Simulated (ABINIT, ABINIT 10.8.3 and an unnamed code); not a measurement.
**Do two plane-wave codes agree on NaHF2 (R-3m)?**

Aim: repeat a many-body step on NaHF2 (R-3m) in a second program.

Main program and level: ABINIT 10.8.3 and the unnamed code; PBEsol and many-body steps on it, plane waves.

## (1) The structure

It takes space group R-3m (No. 166, trigonal). The conventional cell has a = 3.474 Å, b = 3.474 Å, c = 13.750 Å, α = 90.00°, β = 90.00°, γ = 120.00°. Nearest to Na lie 6 F at 2.32 Å. Nearest to H lie 2 F at 1.13 Å. Nearest to F lie 1 H at 1.13 Å and 3 Na at 2.32 Å. Farther neighbours and most contacts between anions are not listed.

The cell and positions come from the Crystallography Open Database and are kept as given unless a step says otherwise.

## (2) Empty states on the mesh, 4×4×4 mesh, 97 bands

This step: ABINIT 10.8.3; DFT, PBEsol, plane waves, norm-conserving pseudopotentials.

The sums over transitions need many empty states on a uniform mesh; this step solves for them.

Input file run.abi:

```
acell 3*1.0 Angstrom
rprim 
  1.737000000015 1.002857417591 4.583333333300
  -1.737000000015 1.002857417591 4.583333333300
  -0.000000000000 -2.005714835182 4.583333333300
ntypat 3
znucl 11 1 9
natom 4
typat 1 2 3 3
xred 
  0.000000000000 0.000000000000 0.000000000000
  0.500000000000 0.500000000000 0.500000000000
  0.417600000000 0.417600000000 0.417600000000
  0.582400000000 0.582400000000 0.582400000000
pp_dirpath "pseudos"
pseudos "Na.upf, H.upf, F.upf"
ecut 38
ngkpt 4 4 4
nshiftk 1
shiftk 0 0 0
kptopt 1
chksymbreak 0
iscf -2
irdden 1
istwfk *1
nband 97
nbdbuf 8
tolwfr 1e-09
nstep 60
prtvol 0
indata_prefix "in"
outdata_prefix "out"
tmpdata_prefix "tmp"
```

Run with:

```console
> OMP_NUM_THREADS=1 mpirun -n 4 abinit run.abi > log
```

Numbers of over 12 decimals in the logs are rounded to 6 here.

The program printed:

```text
.Version 10.8.3 of ABINIT. v10.8.2 released Aug 2026.

 Symmetries : space group R-3 m (#166); Bravais hR (rhombohedral)
[... echo of the input left out ...]
== DATASET  1 ==================================================================
-   mpi_nproc: 4, omp_nthreads: 1 (-1 if OMP is not activated)

--- !DatasetInfo
iteration_state: {dtset: 1, }
dimensions: {natom: 4, nkpt: 13, mband: 97, nsppol: 1, nspinor: 1, nspden: 1, mpw: 3640, }
cutoff_energies: {ecut:  38.0, pawecutdg:  -1.0, }
[...]
2.50579    2.50579    2.60273    2.60273    2.66265    2.66265    2.67833    2.71609
   2.71609    2.73424    2.73741    2.75119    2.75468    2.81107    2.81107    2.86330
   2.86336
 prteigrs : prtvol=0 or 1, do not print more k-points.

== END DATASET(S) ==============================================================
================================================================================

 -outvars: echo values of variables after computation  --------
            nband          97
             nkpt          13
          spgroup         166
 [... the other variables as echoed above ...]

 Calculation completed.
```

It took 88 s on 4 MPI ranks of Arm Neoverse N1, shared host; peak memory 0.37 GiB; 5.9 min of CPU time.

This step gave:

```yaml
gap: 6.931 eV
k_of_the_valence_top: 0.5, 0.5, 0.5
k_of_the_conduction_bottom: 0, 0, 0
least_direct_gap: 7.132 eV
k_points_computed: 13
lowest_point_of_the_top_converged_band_above_the_valence_top: 76.3116 eV
```

On this mesh the gap is 6.931 eV.

The density comes from a self-consistent run that is not shown.

## (3) Screening, 4×4×4 mesh, 43 bands, screening to 114.3 eV

The RPA dielectric matrix is built and inverted for each q.

This step: RPA screening on PBEsol, plane waves, norm-conserving pseudopotentials.

Changes to run.abi since step 2:

```diff
@@ -22,10 +22,11 @@
 chksymbreak 0
-iscf -2
-irdden 1
 istwfk *1
-nband 97
-nbdbuf 8
-tolwfr 1e-09
-nstep 60
-prtvol 0
+occopt 1
+irdwfk 1
+optdriver 3
+nband 43
+ecuteps 4.2
+inclvkb 2
+awtr 1
+symchi 1
 indata_prefix "in"
```

The program printed:

```text
.Version 10.8.3 of ABINIT. v10.8.2 released Aug 2026.

 Symmetries : space group R-3 m (#166); Bravais hR (rhombohedral)
[... echo of the input left out ...]
== DATASET  1 ==================================================================
-   mpi_nproc: 4, omp_nthreads: 1 (-1 if OMP is not activated)

--- !DatasetInfo
iteration_state: {dtset: 1, }
dimensions: {natom: 4, nkpt: 13, mband: 43, nsppol: 1, nspinor: 1, nspden: 1, mpw: 3640, }
cutoff_energies: {ecut:  38.0, pawecutdg:  -1.0, }
electrons: {nelect:   2.40000000E+01, charge:   0.00000000E+00, occopt:   1.00000000E+00, tsmear:   1.00000000E-02, }

 SCREENING: Calculation of the susceptibility and dielectric matrices

 Based on a program developped by R.W. Godby, V. Olevano, G. Onida, and L. Reining.
 Incorporated in ABINIT by V. Olevano, G.-M. Rignanese, and M. Torrent.
.Using double precision arithmetic ; gwpc =  8

[... cell and pseudopotentials left out ...]
--------------------------------------------------------------------------------

 ==== K-mesh for the wavefunctions ====
 Number of points in the irreducible wedge :    13
[... list of points left out ...]
 Together with 12 symmetry operations and time-reversal symmetry
 yields    64 points in the full Brillouin Zone.

 ==== Q-mesh for the screening function ====
 Number of points in the irreducible wedge :    13
[... list of points left out ...]
 Together with 12 symmetry operations and time-reversal symmetry
 yields    64 points in the full Brillouin Zone.

 setmesh: FFT mesh size selected  =    36x   36x   36
          total number of points  =        46656

 vcoul_init : cutoff-mode = AUXILIARY_FUNCTION
 q-points for optical limit:   1
     1)      0.000010    0.000020    0.000030

- screening: taking advantage of time-reversal symmetry
- Maximum band index for partially occupied states nbvw = 12
- Remaining bands to be divided among processors   nbcw = 31
- Number of bands treated by each node ~7

 Number of electrons calculated from density =   24.0000; Expected =   24.0000
 average of density, n =  0.074241
 r_s =    1.4760
 omega_plasma =   26.2831 [eV]

 calculating chi0 at frequencies [eV] :
  1    0.000000E+00    0.000000E+00
  2    0.000000E+00    2.628313E+01

--------------------------------------------------------------------------------
  q-point number  1        q = ( 0.000000, 0.000000, 0.000000) [r.l.u.]
--------------------------------------------------------------------------------
[... chi0 elements left out ...]
 For q-point:  0.000010 0.000020 0.000030
  dielectric constant =   1.6556
  dielectric constant without local fields =   1.7305

  Average fulfillment of the sum rule on Im[epsilon] for q-point    1 :     28.09  [%]
[... wings left out ...]
  q-point number  2        q = ( 0.250000, 0.000000, 0.000000) [r.l.u.]
--------------------------------------------------------------------------------
[... chi0 elements left out ...]
  Average fulfillment of the sum rule on Im[epsilon] for q-point    2 :     38.01  [%]

 [... 11 further q-points ...]
```

Run time: 88 s. Hardware: 4 MPI ranks; peak memory 1.2 GiB.

This step gave:

```yaml
eps_infinity_with_local_fields_on_this_mesh_along_the_program_s_q_direction: 1.656
the_same_without_local_fields: 1.730
plasma_frequency: 26.28 eV
plane_waves_in_the_screening_matrix: 115
```

Local fields lower ε∞ by 4 %.

## (4) ABINIT, norm-conserving, Godby-Needs plasmon pole

The self-energy is evaluated for the states that the input lists, and the levels follow from it, in one-shot runs by the linearised quasiparticle equation.

This step: G0W0 on PBEsol, plane waves, norm-conserving pseudopotentials.

Changes to run.abi since step 3:

```diff
@@ -25,8 +25,17 @@
 irdwfk 1
-optdriver 3
+optdriver 4
 nband 43
+gwcalctyp 0
+ecutsigx 38
+symsigma 1
+nkptgw 2
+kptgw 
+  0.5000000000 0.5000000000 0.5000000000
+  0.0000000000 0.0000000000 0.0000000000
+bdgw 
+  11 14
+  10 14
 ecuteps 4.2
-inclvkb 2
-awtr 1
-symchi 1
+irdscr 1
+ppmodel 1
 indata_prefix "in"
```

The program printed:

```text
.Version 10.8.3 of ABINIT. v10.8.2 released Aug 2026.

 Symmetries : space group R-3 m (#166); Bravais hR (rhombohedral)
[... echo of the input left out ...]
== DATASET  1 ==================================================================
-   mpi_nproc: 4, omp_nthreads: 1 (-1 if OMP is not activated)

--- !DatasetInfo
iteration_state: {dtset: 1, }
dimensions: {natom: 4, nkpt: 13, mband: 43, nsppol: 1, nspinor: 1, nspden: 1, mpw: 3640, }
cutoff_energies: {ecut:  38.0, pawecutdg:  -1.0, }
electrons: {nelect:   2.40000000E+01, charge:   0.00000000E+00, occopt:   1.00000000E+00, tsmear:   1.00000000E-02, }

 SIGMA: Calculation of the GW corrections

 Based on a program developped by R.W. Godby, V. Olevano, G. Onida, and L. Reining.
 Incorporated in ABINIT by V. Olevano, G.-M. Rignanese, and M. Torrent.
.Using double precision arithmetic ; gwpc =  8

[... cell and pseudopotentials left out ...]
--------------------------------------------------------------------------------

 ==== K-mesh for the wavefunctions ====
 Number of points in the irreducible wedge :    13
[... list of points left out ...]
 Together with 12 symmetry operations and time-reversal symmetry
 yields    64 points in the full Brillouin Zone.

 ==== Q-mesh for screening function ====
 Number of points in the irreducible wedge :    13
[... list of points left out ...]
 Together with 12 symmetry operations and time-reversal symmetry
 yields    64 points in the full Brillouin Zone.

 vcoul_init : cutoff-mode = AUXILIARY_FUNCTION
 q-points for optical limit:   1
     1)      0.000010    0.000020    0.000030
 setmesh: FFT mesh size selected  =    54x   54x   54
          total number of points  =       157464

 Number of electrons calculated from density =   24.0000; Expected =   24.0000
 average of density, n =  0.074241
 r_s =    1.4760
 omega_plasma =   26.2831 [eV]

 === KS Band Gaps ===
  >>>> For spin  1
   Minimum direct gap =   7.1316 [eV], located at k-point      :   0.0000  0.0000  0.0000
   Fundamental gap    =   6.9313 [eV], Top of valence bands at :   0.5000  0.5000  0.5000
                                       Bottom of conduction at :   0.0000  0.0000  0.0000
 SIGMA fundamental parameters:
 PLASMON POLE MODEL  1
 number of plane-waves for SigmaX                 3607
 number of plane-waves for SigmaC and W            115
 number of plane-waves for wavefunctions          3607
 number of bands                                    43
 number of independent spin polarizations            1
 number of spinorial components                      1
 number of k-points in IBZ                          13
 number of q-points in IBZ                          13
 number of symmetry operations                      12
 number of k-points in BZ                           64
 number of q-points in BZ                           64
 number of frequencies for dSigma/dE                 9
 frequency step for dSigma/dE [eV]                0.25
 number of omega for Sigma on real axis              0
 max omega for Sigma on real axis  [eV]           0.00
 zcut for avoiding poles [eV]                     0.10

 EPSILON^-1 parameters (SCR file):
 dimension of the eps^-1 matrix on file            115
 dimension of the eps^-1 matrix used               115
 number of plane-waves for wavefunctions          3607
 number of bands                                    43
 number of q-points in IBZ                          13
 number of frequencies                               2
 number of real frequencies                          1
 number of imag frequencies                          1

 matrix elements of self-energy operator (all in [eV])

 Perturbative Calculation

--- !SelfEnergy_ee
iteration_state: {dtset: 1, }
kpoint     : [   0.500,    0.500,    0.500, ]
spin       : 1
KS_gap     :    8.690
QP_gap     :   13.281
Delta_QP_KS:    4.591
data: !SigmaeeData |
     Band     E0 <VxcDFT>   SigX SigC(E0)      Z dSigC/dE  Sig(E)    E-E0       E
       11  -3.442 -22.457 -30.582   4.650   0.834  -0.199 -25.355  -2.898  -6.340
       12  -3.442 -22.457 -30.582   4.650   0.834  -0.199 -25.355  -2.898  -6.340
       13   5.248  -7.722  -3.833  -2.040   0.915  -0.093  -6.029   1.693   6.941
       14   6.328 -10.325  -5.836  -2.083   0.906  -0.103  -8.145   2.180   8.508

--- !SelfEnergy_ee
iteration_state: {dtset: 1, }
kpoint     : [   0.000,    0.000,    0.000, ]
spin       : 1
KS_gap     :    7.132
QP_gap     :   11.471
Delta_QP_KS:    4.339
data: !SigmaeeData |
     Band     E0 <VxcDFT>   SigX SigC(E0)      Z dSigC/dE  Sig(E)    E-E0       E
       10  -3.668 -22.031 -30.205   4.627   0.834  -0.199 -24.988  -2.957  -6.625
       11  -3.668 -22.031 -30.205   4.627   0.834  -0.199 -24.988  -2.957  -6.625
       12  -3.642 -23.108 -30.379   4.129   0.843  -0.186 -25.756  -2.649  -6.291
       13   3.489  -8.257  -4.342  -2.070   0.916  -0.092  -6.567   1.690   5.179
       14   9.789  -7.583  -3.079  -2.286   0.914  -0.094  -5.556   2.027  11.816

== END DATASET(S) ==============================================================
================================================================================

 -outvars: echo values of variables after computation  --------
           etotal      0.0000000000E+00
            nband          43
             nkpt          13
          spgroup         166
 [... the other variables as echoed above ...]

 Calculation completed.
```

Elapsed: 9.2 s, on 4 MPI ranks; peak memory 0.57 GiB; 36 s of CPU time.

This step gave:

```yaml
g0w0_gap_on_the_points_computed: 11.47 eV
starting_gap_on_the_mesh: 6.931 eV
k_of_the_valence_top: 0, 0, 0
k_of_the_conduction_bottom: 0, 0, 0
z_at_the_valence_top: 0.843
z_at_the_conduction_bottom: 0.916
least_direct_g0w0_gap_on_the_computed_points: 11.47 eV
```

The gap on the mesh goes from 6.93 eV to 11.47 eV, a correction of +4.54 eV.

## (5) Screening, 4×4×4 mesh, 43 bands, screening to 114.3 eV

This step: RPA screening on PBEsol, plane waves, norm-conserving pseudopotentials.

Changes to run.abi since step 4:

```diff
@@ -25,17 +25,14 @@
 irdwfk 1
-optdriver 4
+optdriver 3
 nband 43
-gwcalctyp 0
-ecutsigx 38
-symsigma 1
-nkptgw 2
-kptgw 
-  0.5000000000 0.5000000000 0.5000000000
-  0.0000000000 0.0000000000 0.0000000000
-bdgw 
-  11 14
-  10 14
 ecuteps 4.2
-irdscr 1
-ppmodel 1
+inclvkb 2
+awtr 1
+symchi 1
+gwcalctyp 2
+nfreqre 16
+freqremax 40 eV
+nfreqim 8
+spmeth 1
+nomegasf 120
 indata_prefix "in"
```

The program printed:

```text
.Version 10.8.3 of ABINIT. v10.8.2 released Aug 2026.

 Symmetries : space group R-3 m (#166); Bravais hR (rhombohedral)
[... echo of the input left out ...]
== DATASET  1 ==================================================================
-   mpi_nproc: 4, omp_nthreads: 1 (-1 if OMP is not activated)

--- !DatasetInfo
iteration_state: {dtset: 1, }
dimensions: {natom: 4, nkpt: 13, mband: 43, nsppol: 1, nspinor: 1, nspden: 1, mpw: 3640, }
cutoff_energies: {ecut:  38.0, pawecutdg:  -1.0, }
electrons: {nelect:   2.40000000E+01, charge:   0.00000000E+00, occopt:   1.00000000E+00, tsmear:   1.00000000E-02, }

 SCREENING: Calculation of the susceptibility and dielectric matrices

 Based on a program developped by R.W. Godby, V. Olevano, G. Onida, and L. Reining.
 Incorporated in ABINIT by V. Olevano, G.-M. Rignanese, and M. Torrent.
.Using double precision arithmetic ; gwpc =  8

[... cell and pseudopotentials left out ...]
--------------------------------------------------------------------------------

 ==== K-mesh for the wavefunctions ====
 Number of points in the irreducible wedge :    13
[... list of points left out ...]
 Together with 12 symmetry operations and time-reversal symmetry
 yields    64 points in the full Brillouin Zone.

 ==== Q-mesh for the screening function ====
 Number of points in the irreducible wedge :    13
[... list of points left out ...]
 Together with 12 symmetry operations and time-reversal symmetry
 yields    64 points in the full Brillouin Zone.

 setmesh: FFT mesh size selected  =    36x   36x   36
          total number of points  =        46656

 vcoul_init : cutoff-mode = AUXILIARY_FUNCTION
 q-points for optical limit:   1
     1)      0.000010    0.000020    0.000030

- screening: taking advantage of time-reversal symmetry
- Maximum band index for partially occupied states nbvw = 12
- Remaining bands to be divided among processors   nbcw = 31
- Number of bands treated by each node ~7

 Number of electrons calculated from density =   24.0000; Expected =   24.0000
 average of density, n =  0.074241
 r_s =    1.4760
 omega_plasma =   26.2831 [eV]

 calculating chi0 at frequencies [eV] :
  1    0.000000E+00    0.000000E+00
  2    2.666667E+00    0.000000E+00
  3    5.333333E+00    0.000000E+00
[...]
23    0.000000E+00    6.693856E+01
 24    0.000000E+00    9.425021E+01

--------------------------------------------------------------------------------
  q-point number  1        q = ( 0.000000, 0.000000, 0.000000) [r.l.u.]
--------------------------------------------------------------------------------
[... chi0 elements left out ...]
  [... further frequencies ...]

 No. of calculated frequencies >  15, stop printing
 For q-point:  0.000010 0.000020 0.000030
  dielectric constant =   1.6568
  dielectric constant without local fields =   1.7318

  Average fulfillment of the sum rule on Im[epsilon] for q-point    1 :     28.09  [%]
[... wings left out ...]
  q-point number  2        q = ( 0.250000, 0.000000, 0.000000) [r.l.u.]
--------------------------------------------------------------------------------
[... chi0 elements left out ...]
  [... further frequencies ...]

 No. of calculated frequencies >  15, stop printing
  Average fulfillment of the sum rule on Im[epsilon] for q-point    2 :     38.02  [%]

 [... 11 further q-points ...]
```

The job ended after 91 s (4 MPI ranks; peak memory 1.3 GiB).

This step gave:

```yaml
eps_infinity_with_local_fields_on_this_mesh_along_the_program_s_q_direction: 1.657
the_same_without_local_fields: 1.732
plasma_frequency: 26.28 eV
plane_waves_in_the_screening_matrix: 115
```

[end of part 1 of 2]

[Paths, hosts, dates, memory and timing lines, banners, echoed tables and standing remarks are left out of the program output.]

[Logs are printed without paths, hosts, clocks, repeated set-up lines and the standing remarks that a program may print on its own settings, such as how far it seeks lower states.]

[Runs of the session that timed out or met a known fault of the program may be left out.]

[Hosts, paths, dates, database ids (printed as entryN), source tags and the programs' standing remarks are cut or masked in the printed files.]

[G0W0 gaps are taken among the corrected bands and points alone; a level outside them can change the order at an edge.]

[Where the unnamed code stands beside ABINIT at settings called matched, ABINIT's density can come from a denser mesh and the files from another edition; pairs whose starting gaps differed by over 0.03 eV were left out, so agreement reads better than it is.]
